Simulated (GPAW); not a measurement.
# MgTe: what the settings do to the optical spectrum

Settings are changed, step by step, from a base run on MgTe.

Program: GPAW 26.7.0. Level of theory: DFT, LDA, plane-wave PAW (GPAW data sets), scalar-relativistic, RPA, optical limit. Results are calculated unless marked as measured.

**1. Set-up**

Symmetry: P6_3mc, No. 186, hexagonal system. Conventional cell: a = 4.520 Å, b = 4.520 Å, c = 7.330 Å, α = 90.00°, β = 90.00°, γ = 120.00°. Nearest to Te lie 4 Mg at 2.74 to 2.82 Å. Mg has 4 Te at 2.74 to 2.82 Å nearest. Farther neighbours and most contacts between anions are not listed.

**2. Ground state**

The self-consistent density comes first; it also tells whether there is a gap, which decides the occupations and the need for a Drude term.

This step: DFT, LDA, plane-wave PAW (GPAW data sets), scalar-relativistic, ground state (GPAW 26.7.0).

gs.py

```python
from ase import Atoms
from ase.dft.bandgap import bandgap
from gpaw import GPAW, PW, FermiDirac

atoms = Atoms(['Te', 'Te', 'Mg', 'Mg'],
              cell=[[4.519999999997, 0.000000000000, 0.000000000000],
                    [-2.259999999998, 3.914434825103, 0.000000000000],
                    [0.000000000000, 0.000000000000, 7.330000000000]],
              scaled_positions=[[0.666666666667, 0.333333333333, 0.885000000000],
                                [0.333333333333, 0.666666666667, 0.385000000000],
                                [0.666666666667, 0.333333333333, 0.500000000000],
                                [0.333333333333, 0.666666666667, 0.000000000000]],
              pbc=[True, True, True])
atoms.calc = GPAW(mode=PW(400), xc='LDA', kpts={'size': (6, 6, 3), 'gamma': True},
                  occupations=FermiDirac(0.05), maxiter=150, txt='gs.txt')
print('energy (eV)', atoms.get_potential_energy())
print('Fermi level (eV)', atoms.calc.get_fermi_level())
print('valence electrons', atoms.calc.get_number_of_electrons())
print('gap (eV)', bandgap(atoms.calc, output=None)[0])
print('direct gap (eV)', bandgap(atoms.calc, direct=True, output=None)[0])
atoms.calc.write('gs.gpw')
```

Run with:

```bash
$ OMP_NUM_THREADS=1 python gs.py
```

Numbers of over 12 decimals in the logs are rounded to 6 here.

Output:

```text
__  _  _
 | _ |_)|_||  |
 |__||  | ||/\| - 26.7.0

Versions:
  Python: 3.12.14
  ASE:    3.29.0
  Numpy:  2.5.5
  Scipy:  1.18.1
  Libxc:  7.0.0

Input parameters:
  mode=PW(ecut=400.0),
  kpts=MonkhorstPack(size=(6, 6, 3), gamma=True),
  maxiter=150,
  occupations=Occupations(name='fermi-dirac', width=0.05, fixmagmom=False),
  xc=XC(name='LDA')

Diagonalizing LCAO Hamiltonian
Converting LCAO to pw mode

            Te
[...]
|          8 |        -8.280 |     2.000 |
|          9 |        -7.631 |     2.000 |
[...]
|         22 |         8.378 |     0.000 |
|         23 |         9.463 |     0.000 |

Gap: 2.329 eV
Transition (v -> c):
  (s=0, k=0, n=15, [0.00, 0.00, 0.00]) -> (s=0, k=0, n=16, [0.00, 0.00, 0.00])
No difference between direct/indirect transitions

--- standard output ---
energy (eV) -14.774439
Fermi level (eV) 3.224473
valence electrons 32.0
gap (eV) 2.329094
direct gap (eV) 2.329094
[key lines of the parts left out:]
Converged in 8 steps
Free energy:     -14.774439
dipole moment: (-0.000061, -0.000115, -4.194141)  # |e|*Ang
```

Run time: 17 s. Hardware: 1 thread of Arm Neoverse V1, shared host; peak memory 0.16 GiB.

Numbers from this step:

* energy: -14.77 eV
* Fermi energy: 3.224 eV
* gap on the k-mesh: 2.329 eV
* direct gap on the mesh: 2.329 eV
* electrons: 32

There is a gap, 2.33 eV on this mesh (points off the mesh can give less), so no carriers' term is needed.

**3. Bands for the response**

At the fixed density, many empty bands are solved on the mesh of the response, since the spectrum sums over them.

This step: DFT, LDA, plane-wave PAW (GPAW data sets), scalar-relativistic, bands at fixed density (GPAW 26.7.0).

nscf.py

```python
from ase.dft.bandgap import bandgap
from gpaw import GPAW, FermiDirac

calc = GPAW('gs.gpw').fixed_density(kpts={'size': (12, 12, 6), 'gamma': True}, nbands=82, convergence={'bands': 76},
                                    occupations=FermiDirac(0.001), txt='nscf.txt')
print('gap (eV)', bandgap(calc, output=None)[0])
print('direct gap (eV)', bandgap(calc, direct=True, output=None)[0])
print('top band over the Fermi level (eV)', min(calc.get_eigenvalues(kpt=k)[75] for k in range(len(calc.get_ibz_k_points()))) - calc.get_fermi_level())
calc.write('full.gpw', mode='all')
```

Run with:

```bash
$ OMP_NUM_THREADS=1 python nscf.py
```

Output:

```text
Diagonalizing LCAO Hamiltonian
Converting LCAO to pw mode
convergence criteria:
- Maximum integral of absolute [eigenst]ate change: 4e-08 eV^2 / valence electron
maximum number of iterations: 150

SCF iterations
|iter     |      energy | eigst |  dens |
|iter:   1||             | +3.64 |       |
|iter:   2||             | +2.47 |       |
|iter:   3||             | +1.58 |       |
[...]
|iter:  20||             | -7.02 |       |
|iter:  21||             | -7.38 |       |
|iter:  22||             | -7.64c|       |
SCF steps: 22
  __  _  _
 | _ |_)|_||  |
 |__||  | ||/\| - 26.7.0

Versions:
  Python: 3.12.14
  ASE:    3.29.0
  Numpy:  2.5.5
  Scipy:  1.18.1
  Libxc:  7.0.0

Input parameters:
  mode=PW(ecut=400.0),
  convergence={'bands': 76},
  gpts=array([21, 21, 35]),
  kpts=MonkhorstPack(size=(12, 12, 6), gamma=True),
  maxiter=150,
  nbands=82,
  occupations=Occupations(name='fermi-dirac', width=0.001, fixmagmom=False),
  parallel={},
  xc=XC(name='LDA')

--- standard output ---
gap (eV) 2.329094
direct gap (eV) 2.329094
top band over the Fermi level (eV) 28.501897
```

Run time: 13 min. Hardware: 1 thread; peak memory 0.52 GiB.

**4. Dielectric function, RPA**

Transitions between filled and empty bands, summed over the zone, give the optical response, so mesh, band count and broadening shape it.

The induced potential is part of this response.

This step: DFT, LDA, plane-wave PAW (GPAW data sets), scalar-relativistic, RPA, optical limit (GPAW 26.7.0).

df.py

```python
from gpaw.response.df import DielectricFunction

df = DielectricFunction('full.gpw', frequencies={'type': 'nonlinear', 'domega0': 0.03, 'omega2': 8},
                        ecut=30,
                        eta=0.2,
                        nbands=76,
                        txt='df.txt')
for direction in ['x', 'z']:
    df.get_dielectric_function(xc='RPA', direction=direction, filename=f'df_{direction}.csv')
```

Run with:

```bash
$ OMP_NUM_THREADS=1 python df.py
```

Output:

```text
Using integrator: PointIntegrator
NonLinearFrequencyDescriptor(from 0.000 to 106.549 eV, 546 points)
Nonperiodic BCs:  [False False False]
Using integrator: PointIntegrator
NonLinearFrequencyDescriptor(from 0.000 to 106.549 eV, 546 points)
Nonperiodic BCs:  [False False False]

Calculating chi0 body with:
    Ground state adapter containing:
    Number of spins: 1
    Number of kpoints: 864
    Number of irreducible kpoints: 100
    Number of completely occupied states: 16
    Number of partially occupied states: 16

    Linear response parametrization:
    q_c: [0.0, 0.0, 0.0]
[...]
Calculating chi0 optical extensions with:
    Ground state adapter containing:
    Number of spins: 1
    Number of kpoints: 864
    Number of irreducible kpoints: 100
    Number of completely occupied states: 16
    Number of partially occupied states: 16

    Linear response parametrization:
    Number of frequency points: 546
    Planewave cutoff: 30.0
    Number of bands: 76
    Number of planewaves: 43
    Broadening (eta): 0.2
Integrating chi0 head and wings.

Symmetries of q_c:
    Direct symmetries (Uq -> q): 6
    Indirect symmetries (TUq -> q): 6
In total 12 allowed symmetries.

100 groups of equivalent kpoints. 88.425926% reduction.

Integral kind: spectral function wings
```

Elapsed: 75 s, on 1 thread; peak memory 0.27 GiB.

This step gave:

```
electronic dielectric constant ε∞, mean over x, y and z (by symmetry where fewer were run) : 5.289
main peak of Im epsilon, first axis                                                        : 4.455 eV
centre of weight of the strongest loss peak in the window                                  : 13.26 eV
```

Values under the direct gap are tails of Lorentzian lines. Im ε against photon energy; read off at these points:

```
photon energy (eV)   E ∥ x   E ∥ z
              0.00       0       0
              0.50  0.0358  0.0410
              1.00  0.0781  0.0905
              1.50   0.138   0.165
              2.00   0.248   0.329
              2.50   0.597   0.863
              3.00    1.35    1.45
              3.50    2.89    3.72
              4.00    6.78    8.81
              4.38    9.96    10.8
              4.50    10.1    10.0
              5.00    7.91    7.12
              5.50    6.08    6.21
              6.00    5.78    5.59
              6.50    5.03    4.55
              7.00    4.27    4.35
              7.50    3.38    3.32
              8.00    2.99    2.88
              8.50    2.29    2.18
              9.00    1.86    1.57
              9.50    1.50    1.49
             10.00    1.13    1.09
             10.50   0.894   0.994
             11.00   0.730   0.730
             11.50   0.552   0.629
             12.00   0.454   0.584
             12.50   0.471   0.452
             13.00   0.462   0.441
             13.50   0.419   0.360
             14.00   0.347   0.340
             14.50   0.329   0.312
             15.00   0.385   0.316
             15.50   0.338   0.339
             16.00   0.324   0.313
             16.50   0.310   0.270
             17.00   0.283   0.286
             17.50   0.271   0.267
             18.00   0.261   0.273
             18.50   0.252   0.255
             19.00   0.251   0.253
             19.50   0.243   0.249
```

The Im ε (E ∥ x) has its highest peak at 4.47 eV. 

**5. Coarser mesh, 6×6×6**

A change of the response mesh tests the sum over the zone.

This step: DFT, LDA, plane-wave PAW (GPAW data sets), scalar-relativistic, bands at fixed density (GPAW 26.7.0).

nscf.py: that of step 3 with these lines changed.

```diff
@@ -3,3 +3,3 @@
 
-calc = GPAW('gs.gpw').fixed_density(kpts={'size': (12, 12, 6), 'gamma': True}, nbands=82, convergence={'bands': 76},
+calc = GPAW('gs.gpw').fixed_density(kpts={'size': (6, 6, 6), 'gamma': True}, nbands=82, convergence={'bands': 76},
                                     occupations=FermiDirac(0.001), txt='nscf.txt')
```

Run with:

```bash
$ OMP_NUM_THREADS=1 python nscf.py
```

Output:

```text
Diagonalizing LCAO Hamiltonian
Converting LCAO to pw mode
convergence criteria:
- Maximum integral of absolute [eigenst]ate change: 4e-08 eV^2 / valence electron
maximum number of iterations: 150

SCF iterations
|iter     |      energy | eigst |  dens |
|iter:   1||             | +3.64 |       |
|iter:   2||             | +2.47 |       |
|iter:   3||             | +1.59 |       |
[...]
|iter:  20||             | -7.01 |       |
|iter:  21||             | -7.32 |       |
|iter:  22||             | -7.61c|       |
SCF steps: 22
  __  _  _
 | _ |_)|_||  |
 |__||  | ||/\| - 26.7.0

Versions:
  Python: 3.12.14
  ASE:    3.29.0
  Numpy:  2.5.5
  Scipy:  1.18.1
  Libxc:  7.0.0

Input parameters:
  mode=PW(ecut=400.0),
  convergence={'bands': 76},
  gpts=array([21, 21, 35]),
  kpts=MonkhorstPack(size=(6, 6, 6), gamma=True),
  maxiter=150,
  nbands=82,
  occupations=Occupations(name='fermi-dirac', width=0.001, fixmagmom=False),
  parallel={},
  xc=XC(name='LDA')

--- standard output ---
gap (eV) 2.329094
direct gap (eV) 2.329094
top band over the Fermi level (eV) 28.501897
```

Run time: 4.5 min. Hardware: 1 thread; peak memory 0.28 GiB.

Against step 3 (now k-mesh 6×6×6), the gap on the k-mesh stays at 2.33 eV.

**6. Dielectric function on the coarser mesh, 6×6×6**

This step: DFT, LDA, plane-wave PAW (GPAW data sets), scalar-relativistic, RPA, optical limit (GPAW 26.7.0).

df.py: that of step 4 with these lines changed.

```diff
@@ -7,3 +7,3 @@
                         txt='df.txt')
-for direction in ['x', 'z']:
+for direction in ['x']:
     df.get_dielectric_function(xc='RPA', direction=direction, filename=f'df_{direction}.csv')
```

Run with:

```bash
$ OMP_NUM_THREADS=1 python df.py
```

Output:

```text
Using integrator: PointIntegrator
NonLinearFrequencyDescriptor(from 0.000 to 106.549 eV, 546 points)
Nonperiodic BCs:  [False False False]
Using integrator: PointIntegrator
NonLinearFrequencyDescriptor(from 0.000 to 106.549 eV, 546 points)
Nonperiodic BCs:  [False False False]

Calculating chi0 body with:
    Ground state adapter containing:
    Number of spins: 1
    Number of kpoints: 216
    Number of irreducible kpoints: 34
    Number of completely occupied states: 16
    Number of partially occupied states: 16

    Linear response parametrization:
    q_c: [0.0, 0.0, 0.0]
[...]
Calculating chi0 optical extensions with:
    Ground state adapter containing:
    Number of spins: 1
    Number of kpoints: 216
    Number of irreducible kpoints: 34
    Number of completely occupied states: 16
    Number of partially occupied states: 16

    Linear response parametrization:
    Number of frequency points: 546
    Planewave cutoff: 30.0
    Number of bands: 76
    Number of planewaves: 43
    Broadening (eta): 0.2
Integrating chi0 head and wings.

Symmetries of q_c:
    Direct symmetries (Uq -> q): 6
    Indirect symmetries (TUq -> q): 6
In total 12 allowed symmetries.

34 groups of equivalent kpoints. 84.259259% reduction.

Integral kind: spectral function wings
```

Run time: 28 s. Hardware: 1 thread; peak memory 0.25 GiB.

This step gave:

* electronic dielectric constant ε∞ along x: 5.367
* centre of weight of the strongest loss peak in the window: 13.24 eV

The sum runs over mesh points 0.27 Å⁻¹ apart with no interpolation, so peaks are partly noise of the mesh and static values carry its error.

The runs together. Im ε against photon energy; read off at these points:

```
photon energy (eV)  base run  dielectric function on the coarser mesh, 6×6×6
              0.00         0                                               0
              0.50    0.0358                                          0.0398
              1.00    0.0781                                          0.0880
              1.50     0.138                                           0.160
              2.00     0.248                                           0.320
              2.50     0.597                                           0.993
              3.00      1.35                                            1.58
              3.50      2.89                                            4.30
              4.00      6.78                                            6.34
              4.42      10.1                                            12.7
              4.50      10.1                                            12.2
              5.00      7.91                                            5.83
              5.50      6.08                                            5.19
              6.00      5.78                                            5.94
              6.50      5.03                                            6.01
              7.00      4.27                                            5.16
              7.50      3.38                                            3.23
              8.00      2.99                                            2.53
              8.50      2.29                                            2.02
              9.00      1.86                                            2.04
              9.50      1.50                                            1.41
             10.00      1.13                                            1.15
             10.50     0.894                                           0.964
             11.00     0.730                                           0.772
             11.50     0.552                                           0.548
             12.00     0.454                                           0.457
             12.50     0.471                                           0.461
             13.00     0.462                                           0.452
             13.50     0.419                                           0.389
             14.00     0.347                                           0.301
             14.50     0.329                                           0.306
             15.00     0.385                                           0.429
             15.50     0.338                                           0.412
             16.00     0.324                                           0.315
             16.50     0.310                                           0.278
             17.00     0.283                                           0.270
             17.50     0.271                                           0.257
             18.00     0.261                                           0.267
             18.50     0.252                                           0.248
             19.00     0.251                                           0.271
             19.50     0.243                                           0.262
```

ε∞ along x goes from 5.22 to 5.37 and the centre of weight of the strongest loss peak hardly moves (13.26 to 13.24 eV), in 35 % of the base run's time with the bands' step included (this step alone took 28 s, against 75 s). The two runs hold different numbers of directions, so their times don't compare closely.

**7. What came out**

```json
{
 "electronic dielectric constant ε∞, mean over x, y and z (by symmetry where fewer were run) (RPA)": "5.29",
 "main peak of Im epsilon, first axis": "4.46 eV",
 "centre of weight of the strongest loss peak in the window, first axis": "13.3 eV"
}
```

ε∞ moves in “dielectric function on the coarser mesh, 6×6×6, E ∥ x” (+3 %). On the mesh the gap is 2.33 eV and the least direct gap 2.33 eV. Excitons and phonon-assisted transitions are missing; LDA gaps are as a rule too small, which pulls the onset down and ε∞ up. Spin-orbit coupling is left out although heavy atoms are present. The sum runs over mesh points, so small or evenly spaced maxima can still be ripples of the mesh.

[Machine, clock and banner lines and Python warnings are left out of the logs.]

[Logs are printed without paths, hosts, clocks, repeated set-up lines and the standing remarks that a program may print on its own settings, such as how far it seeks lower states.]

[Hosts, paths, dates, database ids (printed as entryN), source tags and the programs' standing remarks are cut or masked in the printed files.]
